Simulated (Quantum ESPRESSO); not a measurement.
# Band extrema and thermoelectric coefficients of KBr, part 3 of 5

How do electrons and holes move in KBr? Find the band edges, their curvature and the transport coefficients against doping.

Quantum ESPRESSO 7.5; DFT LDA, scalar-relativistic, plane waves, PseudoDojo norm-conserving pseudopotentials.

So far, gap on the ground-state mesh (eV): step 2 (a first look on a coarse mesh) 3.47; step 3 (relaxing the structure) 4.03. The relaxed cell has a = 3.827 Å (conventional setting).

## (4) Ground state

The self-consistent density of the unstrained cell, on which its band runs build.

Contents of scf.in:

```
&CONTROL
  calculation = 'scf'
  prefix      = 'x'
  outdir      = './tmp'
  pseudo_dir  = './pseudo'
  tprnfor     = .true.
  tstress     = .true.
/
&SYSTEM
  ibrav       = 0
  nat         = 2
  ntyp        = 2
  ecutwfc     = 72.0
  occupations = 'fixed'
  nbnd        = 10
/
&ELECTRONS
  conv_thr         = 1.0d-12
  mixing_beta      = 0.7
  electron_maxstep = 100
/
ATOMIC_SPECIES
 K      39.0983  K.upf
 Br     79.9040  Br.upf
CELL_PARAMETERS angstrom
     3.827325953    0.000000000    0.000000000
     0.000000000    3.827325953    0.000000000
     0.000000000    0.000000000    3.827325953
ATOMIC_POSITIONS crystal
 K      0.000000000   0.000000000   0.000000000
 Br     0.500000000   0.500000000   0.500000000
K_POINTS automatic
 6 6 6 0 0 0
```

Command:

```sh
$ OMP_NUM_THREADS=1 mpirun -n 4 pw.x -nk 4 -in scf.in > scf.out
```

The log of the run:

```text
[banner, memory and clock lines left out]
Program PWSCF v.7.5

     Message from routine setup:
     using ibrav=0 with symmetry is DISCOURAGED, use correct ibrav instead

     G-vector sticks info

     bravais-lattice index     =            0
     lattice parameter (alat)  =       7.2326  a.u.
     unit-cell volume          =     378.3406 (a.u.)^3
     number of atoms/cell      =            2
     number of atomic types    =            2
     number of electrons       =        16.00
     number of Kohn-Sham states=           10
     kinetic-energy cutoff     =      72.0000  Ry
     charge density cutoff     =     288.0000  Ry
     scf convergence threshold =      1.0E-12
     mixing beta               =       0.7000
     number of iterations used =            8  plain     mixing
     Exchange-correlation= SLA  PW   NOGX NOGC
                           (   1   4   0   0   0   0   0)

     celldm(1)=   7.232598  celldm(2)=   0.000000  celldm(3)=   0.000000
     celldm(4)=   0.000000  celldm(5)=   0.000000  celldm(6)=   0.000000

     crystal axes: (cart. coord. in units of alat)
               a(1) = (   1.000000   0.000000   0.000000 )
               a(2) = (   0.000000   1.000000   0.000000 )
               a(3) = (   0.000000   0.000000   1.000000 )

     reciprocal axes: (cart. coord. in units 2 pi/alat)
               b(1) = (  1.000000  0.000000  0.000000 )
               b(2) = (  0.000000  1.000000  0.000000 )
               b(3) = (  0.000000  0.000000  1.000000 )

     PseudoPot. # 1 for K  read from file:
     ./pseudo/K.upf
     Pseudo is Norm-conserving + core correction, Zval =  9.0
     Using radial grid of 2170 points,  6 beta functions with:
                l(1) =   0
                l(2) =   0
                l(3) =   1
                l(4) =   1
                l(5) =   2
                l(6) =   2

     PseudoPot. # 2 for Br read from file:
     ./pseudo/Br.upf
     Pseudo is Norm-conserving + core correction, Zval =  7.0
     Using radial grid of 1084 points,  6 beta functions with:
                l(1) =   0
                l(2) =   0
                l(3) =   1
                l(4) =   1
                l(5) =   2
                l(6) =   2

     atomic species   valence    mass     pseudopotential
     K                 9.00    39.09830     K ( 1.00)
     Br                7.00    79.90400     Br( 1.00)

     48 Sym. Ops., with inversion, found

   Cartesian axes

     site n.     atom                  positions (alat units)
         1        K      tau(   1) = (   0.0000000   0.0000000   0.0000000  )
         2        Br     tau(   2) = (   0.5000000   0.5000000   0.5000000  )

     number of k points=    20
                       cart. coord. in units 2pi/alat
        k(    1) = (   0.0000000   0.0000000   0.0000000), wk =   0.0092593
        k(    2) = (   0.0000000   0.0000000   0.1666667), wk =   0.0555556
        k(    3) = (   0.0000000   0.0000000   0.3333333), wk =   0.0555556
        k(    4) = (   0.0000000   0.0000000  -0.5000000), wk =   0.0277778
        k(    5) = (   0.0000000   0.1666667   0.1666667), wk =   0.1111111
        k(    6) = (   0.0000000   0.1666667   0.3333333), wk =   0.2222222
        k(    7) = (   0.0000000   0.1666667  -0.5000000), wk =   0.1111111
        k(    8) = (   0.0000000   0.3333333   0.3333333), wk =   0.1111111
        k(    9) = (   0.0000000   0.3333333  -0.5000000), wk =   0.1111111
        k(   10) = (   0.0000000  -0.5000000  -0.5000000), wk =   0.0277778
        k(   11) = (   0.1666667   0.1666667   0.1666667), wk =   0.0740741
        k(   12) = (   0.1666667   0.1666667   0.3333333), wk =   0.2222222
        k(   13) = (   0.1666667   0.1666667  -0.5000000), wk =   0.1111111
        k(   14) = (   0.1666667   0.3333333   0.3333333), wk =   0.2222222
        k(   15) = (   0.1666667   0.3333333  -0.5000000), wk =   0.2222222
        k(   16) = (   0.1666667  -0.5000000  -0.5000000), wk =   0.0555556
        k(   17) = (   0.3333333   0.3333333   0.3333333), wk =   0.0740741
        k(   18) = (   0.3333333   0.3333333  -0.5000000), wk =   0.1111111
        k(   19) = (   0.3333333  -0.5000000  -0.5000000), wk =   0.0555556
        k(   20) = (  -0.5000000  -0.5000000  -0.5000000), wk =   0.0092593

     Dense  grid:    31343 G-vectors     FFT dimensions: (  40,  40,  40)

     Initial potential from superposition of free atoms

     starting charge      15.9839, renormalised to      16.0000
     Starting wfcs are    9 randomized atomic wfcs +    1 random wfcs

     per-process dynamical memory:    21.5 Mb

     Self-consistent Calculation

     iteration #  1     ecut=    72.00 Ry     beta= 0.70
     Davidson diagonalization with overlap
     ethr =  1.00E-02,  avg # of iterations =  5.1

     Threshold (ethr) on eigenvalues was too large:
     Diagonalizing with lowered threshold

     Davidson diagonalization with overlap
     ethr =  2.35E-04,  avg # of iterations =  3.6

     total energy              =     -91.65120946 Ry
     estimated scf accuracy    <       0.03316866 Ry

     iteration #  2     ecut=    72.00 Ry     beta= 0.70
     Davidson diagonalization with overlap
     ethr =  2.07E-04,  avg # of iterations =  3.6

     total energy              =     -91.66085383 Ry
     estimated scf accuracy    <       0.00632836 Ry

     iteration #  3     ecut=    72.00 Ry     beta= 0.70
     Davidson diagonalization with overlap
     ethr =  3.96E-05,  avg # of iterations =  3.3

     total energy              =     -91.66222359 Ry
     estimated scf accuracy    <       0.00011412 Ry

     iteration #  4     ecut=    72.00 Ry     beta= 0.70
     Davidson diagonalization with overlap
     ethr =  7.13E-07,  avg # of iterations =  6.8

     total energy              =     -91.66229314 Ry
     estimated scf accuracy    <       0.00000643 Ry

     iteration #  5     ecut=    72.00 Ry     beta= 0.70
     Davidson diagonalization with overlap
     ethr =  4.02E-08,  avg # of iterations =  2.9

     total energy              =     -91.66229496 Ry
     estimated scf accuracy    <       0.00000028 Ry

     iteration #  6     ecut=    72.00 Ry     beta= 0.70
     Davidson diagonalization with overlap
     ethr =  1.75E-09,  avg # of iterations =  3.6

     total energy              =     -91.66229503 Ry
     estimated scf accuracy    <       0.00000011 Ry

     iteration #  7     ecut=    72.00 Ry     beta= 0.70
     Davidson diagonalization with overlap
     ethr =  6.92E-10,  avg # of iterations =  2.0

     total energy              =     -91.66229505 Ry
     estimated scf accuracy    <          1.5E-09 Ry

     iteration #  8     ecut=    72.00 Ry     beta= 0.70
     Davidson diagonalization with overlap
     ethr =  9.32E-12,  avg # of iterations =  4.5

     total energy              =     -91.66229505 Ry
     estimated scf accuracy    <          3.0E-10 Ry

     iteration #  9     ecut=    72.00 Ry     beta= 0.70
     Davidson diagonalization with overlap
     ethr =  1.90E-12,  avg # of iterations =  2.5

     total energy              =     -91.66229505 Ry
     estimated scf accuracy    <          3.1E-12 Ry

     iteration # 10     ecut=    72.00 Ry     beta= 0.70
     Davidson diagonalization with overlap
     ethr =  1.00E-13,  avg # of iterations =  3.7

     End of self-consistent calculation

          k = 0.0000 0.0000 0.0000 (  3887 PWs)   bands (ev):

   -24.6318  -9.7130  -8.2323  -8.2323  -8.2323   3.1967   3.1967   3.1967
     7.5528   8.8431

          k = 0.0000 0.0000 0.1667 (  3899 PWs)   bands (ev):

   -24.6261  -9.7536  -8.2224  -8.2224  -8.1881   2.4513   3.1921   3.1921
     8.2657   9.6234

          k = 0.0000 0.0000 0.3333 (  3896 PWs)   bands (ev):

   -24.6145  -9.8392  -8.2026  -8.2026  -8.0865   1.3832   3.1809   3.1809
     9.5094   9.7557

          k = 0.0000 0.0000-0.5000 (  3948 PWs)   bands (ev):

   -24.6087  -9.8835  -8.1927  -8.1927  -8.0293   0.9496   3.1744   3.1744
    10.3306  11.7761

          k = 0.0000 0.1667 0.1667 (  3908 PWs)   bands (ev):

   -24.6204  -9.7525  -8.2990  -8.2133  -8.1159   2.3541   2.7103   3.2083
     8.8232   9.5391

          k = 0.0000 0.1667 0.3333 (  3900 PWs)   bands (ev):

   -24.6091  -9.7655  -8.3085  -8.1949  -8.0935   1.5228   2.6992   3.2396
     9.7488   9.9347

          k = 0.0000 0.1667-0.5000 (  3908 PWs)   bands (ev):

   -24.6035  -9.7796  -8.2714  -8.1857  -8.1131   1.1365   2.7468   3.2546
    10.0858  10.3838

          k = 0.0000 0.3333 0.3333 (  3922 PWs)   bands (ev):

   -24.5984  -9.6064  -8.4314  -8.2042  -8.1794   1.7290   2.0263   3.3623
     9.3155  10.0402

          k = 0.0000 0.3333-0.5000 (  3920 PWs)   bands (ev):

   -24.5930  -9.5214  -8.4233  -8.3328  -8.1716   1.5397   2.0547   3.4266
     8.9561  10.0644

          k = 0.0000-0.5000-0.5000 (  3900 PWs)   bands (ev):

   -24.5877  -9.3388  -8.4968  -8.4968  -8.1645   1.7622   1.7622   3.5193
     8.4118   9.8800

          k = 0.1667 0.1667 0.1667 (  3881 PWs)   bands (ev):

   -24.6149  -9.7280  -8.2873  -8.2873  -8.0819   2.3764   2.7056   2.7056
     9.4403  10.1166

          k = 0.1667 0.1667 0.3333 (  3899 PWs)   bands (ev):

   -24.6039  -9.6928  -8.3209  -8.2635  -8.1089   1.6449   2.6941   2.7685
    10.2201  10.3164

          k = 0.1667 0.1667-0.5000 (  3906 PWs)   bands (ev):

   -24.5983  -9.6837  -8.2711  -8.2515  -8.1779   1.2758   2.6871   2.8869
    10.4158  10.5881

          k = 0.1667 0.3333 0.3333 (  3906 PWs)   bands (ev):

   -24.5933  -9.5350  -8.4155  -8.2713  -8.2075   1.8149   1.9971   2.8178
     9.7400  10.9063

          k = 0.1667 0.3333-0.5000 (  3910 PWs)   bands (ev):

   -24.5880  -9.4495  -8.4084  -8.3502  -8.2407   1.5648   2.0241   2.8777
     9.3550  10.8437

          k = 0.1667-0.5000-0.5000 (  3900 PWs)   bands (ev):

   -24.5828  -9.2903  -8.4789  -8.4789  -8.2311   1.7165   1.7165   2.9077
     8.8977  10.8738

          k = 0.3333 0.3333 0.3333 (  3908 PWs)   bands (ev):

   -24.5831  -9.3763  -8.3835  -8.3835  -8.2963   1.9359   1.9359   2.0169
    10.3498  10.8770

          k = 0.3333 0.3333-0.5000 (  3892 PWs)   bands (ev):

   -24.5780  -9.2864  -8.4024  -8.3861  -8.3674   1.6062   1.9039   2.0766
    10.1140  10.7175

          k = 0.3333-0.5000-0.5000 (  3908 PWs)   bands (ev):

   -24.5729  -9.1895  -8.4427  -8.4427  -8.3610   1.6227   1.6227   1.9663
    10.1181  11.0623

          k =-0.5000-0.5000-0.5000 (  3912 PWs)   bands (ev):

   -24.5680  -9.1372  -8.4244  -8.4244  -8.4244   1.5746   1.5746   1.5746
    11.0011  11.0011

     highest occupied, lowest unoccupied level (ev):     3.5193    7.5528

!    total energy              =     -91.66229505 Ry
     estimated scf accuracy    <          2.6E-14 Ry

     The total energy is the sum of the following terms:
     one-electron contribution =     -19.18784514 Ry
     hartree contribution      =      15.38826346 Ry
     xc contribution           =     -22.89399606 Ry
     ewald contribution        =     -64.96871731 Ry

     convergence has been achieved in  10 iterations

     Forces acting on atoms (cartesian axes, Ry/au):

     atom    1 type  1   force =     0.00000000    0.00000000    0.00000000
     atom    2 type  2   force =     0.00000000    0.00000000    0.00000000

     Total force =     0.000000     Total SCF correction =     0.000000

     Computing stress (Cartesian axis) and pressure

          total   stress  (Ry/bohr**3)                   (kbar)     P=       -0.06
  -0.00000040   0.00000000   0.00000000           -0.06        0.00        0.00
   0.00000000  -0.00000040   0.00000000            0.00       -0.06        0.00
   0.00000000   0.00000000  -0.00000040            0.00        0.00       -0.06

     XML data file, charge density, pseudopotentials, collected wavefunctions
```

It took 4.3 s on 4 MPI ranks of Arm Neoverse V1, shared host; peak memory 0.08 GiB.

At this level the gap is 4.03 eV on the k-mesh of the self-consistent run, which can miss the band edges.

## (5) Band mesh and path

Transport needs the bands over the whole zone. They are solved at fixed density on 18×18×18 points, with empty bands.

Contents of nscf.in:

```
&CONTROL
  verbosity = 'high'
  calculation = 'nscf'
  prefix      = 'x'
  outdir      = './tmp'
  pseudo_dir  = './pseudo'
/
&SYSTEM
  nbnd = 16
  ibrav       = 0
  nat         = 2
  ntyp        = 2
  ecutwfc     = 72.0
  occupations = 'fixed'
/
&ELECTRONS
  diago_full_acc = .true.
  diago_thr_init = 1.0d-9
  conv_thr         = 1.0d-12
  mixing_beta      = 0.7
  electron_maxstep = 100
/
ATOMIC_SPECIES
 K      39.0983  K.upf
 Br     79.9040  Br.upf
CELL_PARAMETERS angstrom
     3.827325953    0.000000000    0.000000000
     0.000000000    3.827325953    0.000000000
     0.000000000    0.000000000    3.827325953
ATOMIC_POSITIONS crystal
 K      0.000000000   0.000000000   0.000000000
 Br     0.500000000   0.500000000   0.500000000
K_POINTS automatic
 18 18 18 0 0 0
```

Command:

```sh
$ OMP_NUM_THREADS=1 mpirun -n 4 pw.x -nk 4 -in nscf.in > nscf.out
```

The log of the run:

```text
[banner, memory and clock lines left out]
Program PWSCF v.7.5

     Atomic positions and unit cell read from directory:
     ./tmp/x.save/

     Message from routine setup:
     using ibrav=0 with symmetry is DISCOURAGED, use correct ibrav instead

     G-vector sticks info

     bravais-lattice index     =            0
     lattice parameter (alat)  =       7.2326  a.u.
     unit-cell volume          =     378.3406 (a.u.)^3
     number of atoms/cell      =            2
     number of atomic types    =            2
     number of electrons       =        16.00
     number of Kohn-Sham states=           16
     kinetic-energy cutoff     =      72.0000  Ry
     charge density cutoff     =     288.0000  Ry
     Exchange-correlation= SLA  PW   NOGX NOGC
                           (   1   4   0   0   0   0   0)

     celldm(1)=   7.232598  celldm(2)=   0.000000  celldm(3)=   0.000000
     celldm(4)=   0.000000  celldm(5)=   0.000000  celldm(6)=   0.000000

     crystal axes: (cart. coord. in units of alat)
               a(1) = (   1.000000   0.000000   0.000000 )
               a(2) = (   0.000000   1.000000   0.000000 )
               a(3) = (   0.000000   0.000000   1.000000 )

     reciprocal axes: (cart. coord. in units 2 pi/alat)
               b(1) = (  1.000000  0.000000  0.000000 )
               b(2) = (  0.000000  1.000000  0.000000 )
               b(3) = (  0.000000  0.000000  1.000000 )

     PseudoPot. # 1 for K  read from file:
     ./pseudo/K.upf
     Pseudo is Norm-conserving + core correction, Zval =  9.0
     Using radial grid of 2170 points,  6 beta functions with:
                l(1) =   0
                l(2) =   0
                l(3) =   1
                l(4) =   1
                l(5) =   2
                l(6) =   2

     PseudoPot. # 2 for Br read from file:
     ./pseudo/Br.upf
     Pseudo is Norm-conserving + core correction, Zval =  7.0
     Using radial grid of 1084 points,  6 beta functions with:
                l(1) =   0
                l(2) =   0
                l(3) =   1
                l(4) =   1
                l(5) =   2
                l(6) =   2

     atomic species   valence    mass     pseudopotential
     K                 9.00    39.09830     K ( 1.00)
     Br                7.00    79.90400     Br( 1.00)

     48 Sym. Ops., with inversion, found

   Cartesian axes

     site n.     atom                  positions (alat units)
         1        K      tau(   1) = (   0.0000000   0.0000000   0.0000000  )
         2        Br     tau(   2) = (   0.5000000   0.5000000   0.5000000  )

   Crystallographic axes

     site n.     atom                  positions (cryst. coord.)
         1        K      tau(   1) = (  0.0000000  0.0000000  0.0000000  )
         2        Br     tau(   2) = (  0.5000000  0.5000000  0.5000000  )

     number of k points=   220
                       cart. coord. in units 2pi/alat
        k(    1) = (   0.0000000   0.0000000   0.0000000), wk =   0.0003429
        k(    2) = (   0.0000000   0.0000000   0.0555556), wk =   0.0020576
        k(    3) = (   0.0000000   0.0000000   0.1111111), wk =   0.0020576
        k(    4) = (   0.0000000   0.0000000   0.1666667), wk =   0.0020576
        k(    5) = (   0.0000000   0.0000000   0.2222222), wk =   0.0020576
        k(    6) = (   0.0000000   0.0000000   0.2777778), wk =   0.0020576
        [...]

                       cryst. coord.
        k(    1) = (   0.0000000   0.0000000   0.0000000), wk =   0.0003429
        k(    2) = (   0.0000000   0.0000000   0.0555556), wk =   0.0020576
        k(    3) = (   0.0000000   0.0000000   0.1111111), wk =   0.0020576
        k(    4) = (   0.0000000   0.0000000   0.1666667), wk =   0.0020576
        k(    5) = (   0.0000000   0.0000000   0.2222222), wk =   0.0020576
        k(    6) = (   0.0000000   0.0000000   0.2777778), wk =   0.0020576
        [...]

     Dense  grid:    31343 G-vectors     FFT dimensions: (  40,  40,  40)

     Dynamical RAM for                 wfc:       0.95 MB

     Dynamical RAM for     wfc (w. buffer):       0.95 MB

     Dynamical RAM for           str. fact:       0.96 MB

     Dynamical RAM for           local pot:       0.00 MB

     Dynamical RAM for          nlocal pot:       2.14 MB

     Dynamical RAM for                qrad:       2.73 MB

     Dynamical RAM for          rho,v,vnew:       2.90 MB

     Dynamical RAM for           G-vectors:       2.03 MB

     Dynamical RAM for          h,s,v(r/c):       0.05 MB

     Dynamical RAM for          <psi|beta>:       0.01 MB

     Dynamical RAM for                 psi:       1.91 MB

     Dynamical RAM for                hpsi:       1.91 MB

     Dynamical RAM for      wfcinit/wfcrot:       1.91 MB

     The potential is recalculated from file :
     ./tmp/x.save/charge-density

     Starting wfcs are    9 randomized atomic wfcs +    7 random wfcs

     Band Structure Calculation
     Davidson diagonalization with overlap

     Computing kpt #:     1  of    55 on this pool

     Computing kpt #:     2  of    55 on this pool

     Computing kpt #:     3  of    55 on this pool

     Computing kpt #:     4  of    55 on this pool

     Computing kpt #:     5  of    55 on this pool

     Computing kpt #:     6  of    55 on this pool

     Computing kpt #:     7  of    55 on this pool

     Computing kpt #:     8  of    55 on this pool

     Computing kpt #:     9  of    55 on this pool

     Computing kpt #:    10  of    55 on this pool

     Computing kpt #:    11  of    55 on this pool

     Computing kpt #:    12  of    55 on this pool

     Computing kpt #:    13  of    55 on this pool

     Computing kpt #:    14  of    55 on this pool

     Computing kpt #:    15  of    55 on this pool

     Computing kpt #:    16  of    55 on this pool

[...]
Computing kpt #:    48  of    55 on this pool

     Computing kpt #:    49  of    55 on this pool

     Computing kpt #:    50  of    55 on this pool

     Computing kpt #:    51  of    55 on this pool

     Computing kpt #:    52  of    55 on this pool

     Computing kpt #:    53  of    55 on this pool

     Computing kpt #:    54  of    55 on this pool

     Computing kpt #:    55  of    55 on this pool

     ethr =  1.00E-09,  avg # of iterations = 47.3

     End of band structure calculation

          k = 0.0000 0.0000 0.0000 (  3887 PWs)   bands (ev):

   -24.6319  -9.7130  -8.2323  -8.2323  -8.2323   3.1967   3.1967   3.1967
     7.5528   8.8431   8.8431  13.3146  13.3146  13.3146  16.2442  16.2442

          k = 0.0000 0.0000 0.0556 (  3891 PWs)   bands (ev):

   -24.6312  -9.7178  -8.2311  -8.2311  -8.2272   3.0924   3.1962   3.1962
     7.6537   8.8700   8.9336  13.3023  13.3023  13.3297  16.0839  16.2894

          k = 0.0000 0.0000 0.1111 (  3887 PWs)   bands (ev):

   -24.6292  -9.7318  -8.2277  -8.2277  -8.2122   2.8179   3.1946   3.1946
     7.9156   8.9505   9.2020  13.2709  13.2709  13.3742  15.6658  16.4192

          k = 0.0000 0.0000 0.1667 (  3899 PWs)   bands (ev):

   -24.6261  -9.7536  -8.2224  -8.2224  -8.1881   2.4513   3.1921   3.1921
     8.2657   9.0833   9.6250  13.2346  13.2346  13.4449  15.1049  16.5998

     [... levels at further points cut ...]
          k =-0.5000-0.5000-0.5000 (  3912 PWs)   bands (ev):

   -24.5680  -9.1372  -8.4244  -8.4244  -8.4244   1.5746   1.5746   1.5746
    11.0011  11.0011  11.0011  13.3852  13.3852  13.3852  15.0713  15.0713

     highest occupied, lowest unoccupied level (ev):     3.5193    7.5528

     XML data file, pseudopotentials, collected wavefunctions
```

The job ended after 40 s (4 MPI ranks; peak memory 0.08 GiB; 2.7 min of CPU time).

This step gave:

- gap on the band mesh: 4.034 eV

(Continued in part 4 of 5.)

[Launcher and loader lines and one remark on files are left out of these logs.]

[Logs are printed without paths, hosts, clocks, repeated set-up lines and the standing remarks that a program may print on its own settings, such as how far it seeks lower states.]

[Hosts, paths, dates, database ids (printed as entryN), source tags and the programs' standing remarks are cut or masked in the printed files.]
